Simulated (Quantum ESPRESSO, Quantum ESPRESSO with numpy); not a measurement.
# CdSe (Cadmoselite): band edges against volume, part 3 of 3

How do the gap and the masses of CdSe (Cadmoselite) follow its volume? The cell was relaxed beforehand at this level; its volume lies 3.3 % under that of the starting entry.

Quantum ESPRESSO 7.5; DFT LDA, scalar-relativistic, plane waves, GBRV ultrasoft pseudopotentials.

So far, gap (eV): step 4 (band edges, V/V0 = 1) 0.423; step 8 (cell volume +2.0 %) 0.383; step 10 (cell volume -4.0 %) 0.505; step 12 (cell volume +4.0 %) 0.343; step 14 (cell volume +6.0 %) 0.306.

The database entry behind the starting cell differs from later determinations by our own check (inner coordinate of an old entry), so it need not match the best structure at ambient conditions.

### 16. Band edges, V/V0 = 0.91

bands.in reads:

```
 &control
  verbosity = 'high'
    calculation='bands',
    prefix='x',
    outdir='./tmp',
    pseudo_dir='./pseudo',
 /
 &system
  nbnd = 28
    ibrav=0,
    nat=4,
    ntyp=2,
    ecutwfc=40.0,
    ecutrho=240.0,
    occupations='smearing',
    smearing='gaussian',
    degauss=0.001,
 /
 &electrons
  diago_full_acc = .true.
  diago_thr_init = 1.0d-9
    conv_thr=1.0d-10,
    mixing_beta=0.7,
    electron_maxstep=100,
 /
  ATOMIC_SPECIES
 Cd    112.4140  Cd.upf
 Se     78.9710  Se.upf
CELL_PARAMETERS angstrom
     4.113701531    0.000000000    0.000000000
    -2.056850766    3.562570030    0.000000000
     0.000000000    0.000000000    6.752265837
ATOMIC_POSITIONS crystal
 Cd     0.333333333   0.666666667   0.005584034
 Cd     0.666666667   0.333333333   0.505584034
 Se     0.333333333   0.666666667   0.379415966
 Se     0.666666667   0.333333333   0.879415966
K_POINTS crystal
 106
   0.000000000  0.000000000  0.000000000 1
   0.005237727 -0.002618864  0.000000000 1
   0.000000000  0.004536005  0.000000000 1
   0.000000000  0.000000000  0.008597252 1
   0.003703633  0.001355624  0.000000000 1
   0.003703633 -0.005059256  0.000000000 1
   0.003703633 -0.001851816  0.006079175 1
   0.003703633 -0.001851816 -0.006079175 1
      [... 98 more points cut here ...]
```

Launch:

```console
> OMP_NUM_THREADS=1 mpirun -n 8 pw.x -nk 8 -in bands.in > bands.out
```

The program printed:

```text
[banner, memory and clock lines left out]
Program PWSCF v.7.5

     Atomic positions and unit cell read from directory:
     ./tmp/x.save/
     Atomic positions from file used, from input discarded

     Message from routine setup:
     using ibrav=0 with symmetry is DISCOURAGED, use correct ibrav instead

     G-vector sticks info

     bravais-lattice index     =            0
     lattice parameter (alat)  =       7.7851  a.u.
     unit-cell volume          =     667.7937 (a.u.)^3
     number of atoms/cell      =            4
     number of atomic types    =            2
[...]
13.7495  14.5754  16.0666  16.2020

          k =-0.0000 0.0052-0.0000 (  2847 PWs)   bands (ev):

[...]
13.7495  14.5754  16.0666  16.2020

          k =-0.0000-0.0000 0.0052 (  2839 PWs)   bands (ev):

[...]
13.7484  14.5749  16.0733  16.2034

     [... levels at further points cut ...]
          k = 0.0114-0.0114-0.0114 (  2848 PWs)   bands (ev):

[...]
-1.2515  -1.1599  -1.1594  -0.8154   1.3676   5.7336   5.7433   6.6067
     6.7090   6.7377   7.3997   8.8623  12.4139  12.4285  12.6344  13.7397
    13.7522  14.5661  16.0237  16.1988

     XML data file, pseudopotentials, collected wavefunctions
```

The job ended after 21 s (8 MPI ranks of Arm Neoverse V1, shared host; peak memory 0.14 GiB).

Principal masses from central differences at 0.008 and 0.03 1/Å; none where several bands meet, where no mass tensor could be fitted or where the gap at the point is too small for a parabola; 0.04 and 0.08 1/Å away from Γ, extrapolated to zero step, since the plane-wave count jumps with k. Band extrema:

| band | point | k1 | k2 | k3 | valleys in the zone | degeneracy | E - E_VBM (eV) | direct gap there (eV) | m1 (m_e) | m2 (m_e) | m3 (m_e) | DOS mass of one valley (m_e) | conductivity mass (m_e) | non-parabolicity (1/eV) |
| --- | --- | --- | --- | --- | --- | --- | --- | --- | --- | --- | --- | --- | --- | --- |
| conduction | Γ | 0 | 0 | 0 | 1 | 1 | 0.6038 | 0.6038 | 0.057 | 0.0576 | 0.0576 | 0.0574 | 0.0574 | 1.5 |
| valence | Γ | 0 | 0 | 0 | 1 | 2 | 0 | 0.6038 | - | - | - | - | - | - |

The gap is 0.604 eV, +180 meV against the first member of the series.

### 17. Cell, V/V0 = 0.88

The cell differs from the one that the last finished run ended in (a 4.114 → 4.074 Å, b 4.114 → 4.074 Å, c 6.752 → 6.658 Å).

relax.in reads:

```
 &control
    calculation='vc-relax',
    prefix='x',
    outdir='./tmp',
    pseudo_dir='./pseudo',
    tprnfor=.true.,
    tstress=.true.,
    forc_conv_thr=1.5d-04,
    etot_conv_thr=1.0d-06,
    nstep=40,
 /
 &system
    ibrav=0,
    nat=4,
    ntyp=2,
    ecutwfc=40.0,
    ecutrho=240.0,
    occupations='smearing',
    smearing='gaussian',
    degauss=0.001,
 /
 &electrons
    conv_thr=1.0d-10,
    mixing_beta=0.7,
    electron_maxstep=100,
 /
 &ions
 /
 &cell
    press_conv_thr=0.1,
    cell_dofree='shape',
 /
ATOMIC_SPECIES
 Cd    112.4140  Cd.upf
 Se     78.9710  Se.upf
CELL_PARAMETERS angstrom
     4.073899421    0.000000000    0.000000000
    -2.036949710    3.528100391    0.000000000
     0.000000000    0.000000000    6.657876935
ATOMIC_POSITIONS crystal
 Cd     0.333333333   0.666666667   0.004846808
 Cd     0.666666667   0.333333333   0.504846808
 Se     0.333333333   0.666666667   0.380153192
 Se     0.666666667   0.333333333   0.880153192
K_POINTS automatic
 9 9 4 0 0 0
```

Launch:

```console
> OMP_NUM_THREADS=1 mpirun -n 8 pw.x -nk 8 -in relax.in > relax.out
```

The program printed:

```text
[banner, memory and clock lines left out]
Program PWSCF v.7.5

     Message from routine setup:
     using ibrav=0 with symmetry is DISCOURAGED, use correct ibrav instead

     G-vector sticks info

     bravais-lattice index     =            0
     lattice parameter (alat)  =       7.6986  a.u.
     unit-cell volume          =     645.7785 (a.u.)^3
     number of atoms/cell      =            4
     number of atomic types    =            2
[...]
Total force =     0.000008     Total SCF correction =     0.000000

     Computing stress (Cartesian axis) and pressure

     negative rho (up, down):  4.076E-02 0.000E+00
          total   stress  (Ry/bohr**3)                   (kbar)     P=       99.23
[...]
0.00000000   0.00067384  -0.00000000            0.00       99.12       -0.00
   0.00000000   0.00000000   0.00067589            0.00        0.00       99.43

     XML data file, charge density, pseudopotentials, collected wavefunctions
[key lines of the parts left out:]
!    total energy              =    -315.54490524 Ry
the Fermi energy is     7.5210 ev
convergence has been achieved in  15 iterations
```

Run time: 81 s. Hardware: 8 MPI ranks; peak memory 0.14 GiB; 11 min of CPU time.

The pressure is 9.92 GPa.

### 18. Band edges, V/V0 = 0.88

bands.in reads:

```
 &control
  verbosity = 'high'
    calculation='bands',
    prefix='x',
    outdir='./tmp',
    pseudo_dir='./pseudo',
 /
 &system
  nbnd = 28
    ibrav=0,
    nat=4,
    ntyp=2,
    ecutwfc=40.0,
    ecutrho=240.0,
    occupations='smearing',
    smearing='gaussian',
    degauss=0.001,
 /
 &electrons
  diago_full_acc = .true.
  diago_thr_init = 1.0d-9
    conv_thr=1.0d-10,
    mixing_beta=0.7,
    electron_maxstep=100,
 /
  ATOMIC_SPECIES
 Cd    112.4140  Cd.upf
 Se     78.9710  Se.upf
CELL_PARAMETERS angstrom
     4.063444084    0.000000000    0.000000000
    -2.031722042    3.519045803    0.000000000
     0.000000000    0.000000000    6.692182762
ATOMIC_POSITIONS crystal
 Cd     0.333333333   0.666666667   0.006100642
 Cd     0.666666667   0.333333333   0.506100642
 Se     0.333333333   0.666666667   0.378899358
 Se     0.666666667   0.333333333   0.878899358
K_POINTS crystal
 106
   0.000000000  0.000000000  0.000000000 1
   0.005173738 -0.002586869  0.000000000 1
   0.000000000  0.004480588  0.000000000 1
   0.000000000  0.000000000  0.008520752 1
   0.003658385  0.001339062  0.000000000 1
   0.003658385 -0.004997447  0.000000000 1
   0.003658385 -0.001829193  0.006025081 1
   0.003658385 -0.001829193 -0.006025081 1
      [... 98 more points cut here ...]
```

Launch:

```console
> OMP_NUM_THREADS=1 mpirun -n 8 pw.x -nk 8 -in bands.in > bands.out
```

The program printed:

```text
[banner, memory and clock lines left out]
Program PWSCF v.7.5

     Atomic positions and unit cell read from directory:
     ./tmp/x.save/
     Atomic positions from file used, from input discarded

     Message from routine setup:
     using ibrav=0 with symmetry is DISCOURAGED, use correct ibrav instead

     G-vector sticks info

     bravais-lattice index     =            0
     lattice parameter (alat)  =       7.6986  a.u.
     unit-cell volume          =     645.7785 (a.u.)^3
     number of atoms/cell      =            4
     number of atomic types    =            2
[...]
14.2745  15.1526  16.6192  16.7339

          k = 0.0000 0.0052-0.0000 (  2779 PWs)   bands (ev):

[...]
14.2745  15.1526  16.6192  16.7339

          k =-0.0000-0.0000 0.0052 (  2779 PWs)   bands (ev):

[...]
14.2734  15.1521  16.6290  16.7353

     [... levels at further points cut ...]
          k = 0.0112-0.0112-0.0112 (  2776 PWs)   bands (ev):

[...]
-0.8944  -0.7952  -0.7946  -0.4306   1.6061   6.1761   6.1859   7.0881
     7.2104   7.2390   7.9543   9.4113  12.9073  12.9226  13.0785  14.2646
    14.2773  15.1432  16.5650  16.7306

     XML data file, pseudopotentials, collected wavefunctions
```

It took 21 s on 8 MPI ranks; peak memory 0.14 GiB; 2.8 min of CPU time.

Principal masses from central differences at 0.008 and 0.03 1/Å; none where several bands meet, where no mass tensor could be fitted or where the gap at the point is too small for a parabola; 0.04 and 0.08 1/Å away from Γ, extrapolated to zero step, since the plane-wave count jumps with k. Band extrema:

| band | point | k1 | k2 | k3 | valleys in the zone | degeneracy | E - E_VBM (eV) | direct gap there (eV) | m1 (m_e) | m2 (m_e) | m3 (m_e) | DOS mass of one valley (m_e) | conductivity mass (m_e) | non-parabolicity (1/eV) |
| --- | --- | --- | --- | --- | --- | --- | --- | --- | --- | --- | --- | --- | --- | --- |
| conduction | Γ | 0 | 0 | 0 | 1 | 1 | 0.6604 | 0.6604 | 0.061 | 0.0621 | 0.0621 | 0.0617 | 0.0617 | 1.4 |
| valence | Γ | 0 | 0 | 0 | 1 | 2 | 0 | 0.6604 | - | - | - | - | - | - |

The gap is 0.660 eV, +237 meV against the first member of the series.

### 19. The series

This step: DFT LDA, scalar-relativistic, plane waves, GBRV ultrasoft pseudopotentials (Quantum ESPRESSO with numpy post-processing).

Volume imposed, shape and ions relaxed. Series, by row:

| V/V0 | strain of the first free axis | strain of the second free axis | pressure (GPa) | volume (Å³/atom) | gap (eV) | VBM | CBM | electron conductivity mass (m_e) | hole conductivity mass (m_e) | next valence level below the top (eV) |
| --- | --- | --- | --- | --- | --- | --- | --- | --- | --- | --- |
| 0.88 | - | - | 9.92 | 23.92 | 0.6604 | Γ | Γ | 0.0617 | 0.844 | - |
| 0.91 | - | - | 6.75 | 24.74 | 0.6038 | Γ | Γ | 0.0574 | 0.888 | 0.1052 |
| 0.96 | - | - | 2.53 | 26.1 | 0.5051 | Γ | Γ | 0.0498 | 0.967 | 0.0782 |
| 0.98 | - | - | 1.15 | 26.64 | 0.4649 | Γ | Γ | 0.0467 | 0.996 | 0.0705 |
| 1 | - | - | -0.08 | 27.19 | 0.4234 | Γ | Γ | 0.0435 | 1.03 | 0.0672 |
| 1.02 | - | - | -1.18 | 27.73 | 0.3828 | Γ | Γ | 0.0403 | 1.05 | 0.0642 |
| 1.04 | - | - | -2.16 | 28.27 | 0.3432 | Γ | Γ | 0.037 | 1.09 | 0.061 |
| 1.06 | - | - | -3.03 | 28.82 | 0.3063 | Γ | Γ | 0.0339 | 1.12 | 0.0539 |

### 20. Cell, V/V0 = 0.94

A run of this session that gave no result, listed at the end.

This step: DFT LDA, scalar-relativistic, plane waves, GBRV ultrasoft pseudopotentials (Quantum ESPRESSO 7.5).

The cell differs from the one that the last finished run ended in (a 4.063 → 4.164 Å, b 4.063 → 4.164 Å, c 6.692 → 6.806 Å).

Changes to relax.in since step 17:

```diff
@@ -36,5 +36,5 @@
 CELL_PARAMETERS angstrom
-     4.073899421    0.000000000    0.000000000
-    -2.036949710    3.528100391    0.000000000
-     0.000000000    0.000000000    6.657876935
+     4.164460014    0.000000000    0.000000000
+    -2.082230007    3.606528165    0.000000000
+     0.000000000    0.000000000    6.805877958
 ATOMIC_POSITIONS crystal
```

Launch:

```console
> OMP_NUM_THREADS=1 mpirun -n 8 pw.x -nk 8 -in relax.in > relax.out
```

The program printed:

```text
[banner, memory and clock lines left out]
Program PWSCF v.7.5

     Message from routine setup:
     using ibrav=0 with symmetry is DISCOURAGED, use correct ibrav instead

     G-vector sticks info

     bravais-lattice index     =            0
     lattice parameter (alat)  =       7.8697  a.u.
     unit-cell volume          =     689.8089 (a.u.)^3
     number of atoms/cell      =            4
     number of atomic types    =            2
     number of electrons       =        36.00
     number of Kohn-Sham states=           22
     kinetic-energy cutoff     =      40.0000  Ry
     charge density cutoff     =     240.0000  Ry
     scf convergence threshold =      1.0E-10
     mixing beta               =       0.7000
     number of iterations used =            8  plain     mixing
     energy convergence thresh.=      1.0E-06
     force convergence thresh. =      1.5E-04
     press convergence thresh. =      1.0E-01
     Exchange-correlation= SLA  PZ   NOGX NOGC
                           (   1   1   0   0   0   0   0)
     nstep                     =           40

     celldm(1)=   7.869689  celldm(2)=   0.000000  celldm(3)=   0.000000
     celldm(4)=   0.000000  celldm(5)=   0.000000  celldm(6)=   0.000000

     crystal axes: (cart. coord. in units of alat)
               a(1) = (   1.000000   0.000000   0.000000 )
               a(2) = (  -0.500000   0.866025   0.000000 )
               a(3) = (   0.000000   0.000000   1.634276 )

     reciprocal axes: (cart. coord. in units 2 pi/alat)
               b(1) = (  1.000000  0.577350 -0.000000 )
               b(2) = (  0.000000  1.154701  0.000000 )
               b(3) = (  0.000000 -0.000000  0.611892 )

     PseudoPot. # 1 for Cd read from file:
     ./pseudo/Cd.upf
     Pseudo is Ultrasoft + core correction, Zval = 12.0
     Using radial grid of  889 points,  6 beta functions with:
                l(1) =   0
                l(2) =   0
                l(3) =   1
[...]
Q(r) pseudized with  6 coefficients,  rinner =    1.000   1.000   1.000
                                                       1.000   1.000

     PseudoPot. # 2 for Se read from file:
     ./pseudo/Se.upf
     Pseudo is Ultrasoft + core correction, Zval =  6.0
     Using radial grid of  877 points,  6 beta functions with:
[...]
l(5) =   2
                l(6) =   2
     Q(r) pseudized with  8 coefficients,  rinner =    1.300   1.300   1.300
                                                       1.300   1.300

     atomic species   valence    mass     pseudopotential
     Cd               12.00   112.41400     Cd( 1.00)
     Se                6.00    78.97100     Se( 1.00)

     12 Sym. Ops. (no inversion) found ( 6 have fractional translation)

   Cartesian axes

[...]
Diagonalizing with lowered threshold

     Davidson diagonalization with overlap
     ethr =  1.00E-13,  avg # of iterations =  1.3

[...]
End of self-consistent calculation

[...]
k =-0.0000-0.0000 0.1530 (  2930 PWs)   bands (ev):

[...]
k = 0.2222 0.5132 0.1530 (  2957 PWs)   bands (ev):

[...]
k = 0.3333 0.5774-0.0000 (  2958 PWs)   bands (ev):

[...]
k = 0.3333 0.5774 0.1530 (  2955 PWs)   bands (ev):

[...]
k = 0.3333 0.5774-0.3059 (  2976 PWs)   bands (ev):

    -6.4376  -6.4376  -1.8427  -1.8427  -1.8273  -1.8273  -1.5939  -1.5939
    -1.5807  -1.5807  -1.0037  -1.0037   1.5327   1.5327   3.3042   3.3042
[...]
the Fermi energy is     6.6420 ev

!    total energy              =    -315.56611360 Ry
     estimated scf accuracy    <          6.1E-12 Ry
     smearing contrib. (-TS)   =      -0.00000000 Ry
     internal energy E=F+TS    =    -315.56611360 Ry

     The total energy is F=E-TS. E is the sum of the following terms:
     one-electron contribution =     -74.80277824 Ry
     hartree contribution      =      64.78955431 Ry
     xc contribution           =    -136.74523861 Ry
     ewald contribution        =    -168.80765106 Ry

     convergence has been achieved in   1 iterations

     negative rho (up, down):  3.993E-02 0.000E+00

     Forces acting on atoms (cartesian axes, Ry/au):

[...]
atom    3 type  2   force =     0.00000000    0.00000000   -0.00026975
     atom    4 type  2   force =     0.00000000    0.00000000   -0.00026975

     Total force =     0.000540     Total SCF correction =     0.000013

     Computing stress (Cartesian axis) and pressure

     negative rho (up, down):  3.993E-02 0.000E+00
          total   stress  (Ry/bohr**3)                   (kbar)     P=       40.77
[...]
-0.00000000   0.00027617   0.00000000           -0.00       40.63        0.00
   0.00000000   0.00000000   0.00027900            0.00        0.00       41.04

     Volume is kept fixed: isostatic pressure set to zero
     Message from routine bfgs:
     history already reset at previous step: exiting
     Energy error            =      7.8E-07 Ry
     Gradient error          =      2.7E-04 Ry/Bohr
     Cell gradient error     =      2.8E-01 kbar

     bfgs failed after   4 scf cycles and   1 bfgs steps, convergence not achieved
     (criteria: energy <  1.0E-06 Ry, force <  1.5E-04 Ry/Bohr, cell <  1.0E-01 kbar)

     End of BFGS Geometry Optimization

     Final enthalpy           =    -315.5661135987 Ry

     File ./tmp/x.bfgs deleted, as requested
Begin final coordinates
     new unit-cell volume =    689.80888 a.u.^3 (   102.21913 Ang^3 )
     density =      6.21806 g/cm^3

CELL_PARAMETERS (angstrom)
[...]
-2.082194657   3.606466936   0.000000000
   0.000000000   0.000000000   6.806109054

ATOMIC_POSITIONS (crystal)
[...]
Se               0.3333333330        0.6666666670        0.3801271248
Se               0.6666666670        0.3333333330        0.8801271248
End final coordinates

     Writing config-only to output data dir ./tmp/x.save/ :
     XML data file

     XML data file, charge density, pseudopotentials, collected wavefunctions
```

Run time: 18 s. Hardware: 8 MPI ranks; peak memory 0.14 GiB.

The run stopped before the relaxation met all its tests.

### 21. Summary of results

| Item | Value |
| --- | --- |
| V/V0 = 0.88 | gap 0.660 eV, electron conductivity mass 0.0617 mₑ, pressure 9.9 GPa |
| V/V0 = 0.91 | gap 0.604 eV, electron conductivity mass 0.0574 mₑ, pressure 6.8 GPa |
| V/V0 = 0.96 | gap 0.505 eV, electron conductivity mass 0.0498 mₑ, pressure 2.5 GPa |
| V/V0 = 0.98 | gap 0.465 eV, electron conductivity mass 0.0467 mₑ, pressure 1.1 GPa |
| V/V0 = 1 | gap 0.423 eV, electron conductivity mass 0.0435 mₑ, pressure -0.1 GPa |
| V/V0 = 1.02 | gap 0.383 eV, electron conductivity mass 0.0403 mₑ, pressure -1.2 GPa |
| V/V0 = 1.04 | gap 0.343 eV, electron conductivity mass 0.037 mₑ, pressure -2.2 GPa |
| V/V0 = 1.06 | gap 0.306 eV, electron conductivity mass 0.0339 mₑ, pressure -3.0 GPa |

In words: A parabola through the 5 volumes nearest rest with the conduction minimum at Γ gives dE_g/dlnV = -2.03 eV at V/V0 = 1, and the pressures give a bulk modulus of 58 GPa there, so the gap moves by 35 meV/GPa. The structure type is kept, and no dislocations or phase changes relieve the strain. Masses in the series are curvatures where the edge is a single band and thermal averages where it is degenerate or crowded, so they are not all alike in kind. Semilocal functionals usually give gaps that are too small, and light masses that are too light along with them. Spin–orbit coupling is left out, which can shift and split bands of the heavier elements.

[Launcher and loader lines and one remark on files are left out of these logs.]

[Logs are printed without paths, hosts, clocks, repeated set-up lines and the standing remarks that a program may print on its own settings, such as how far it seeks lower states.]

[Hosts, paths, dates, database ids (printed as entryN), source tags and the programs' standing remarks are cut or masked in the printed files.]
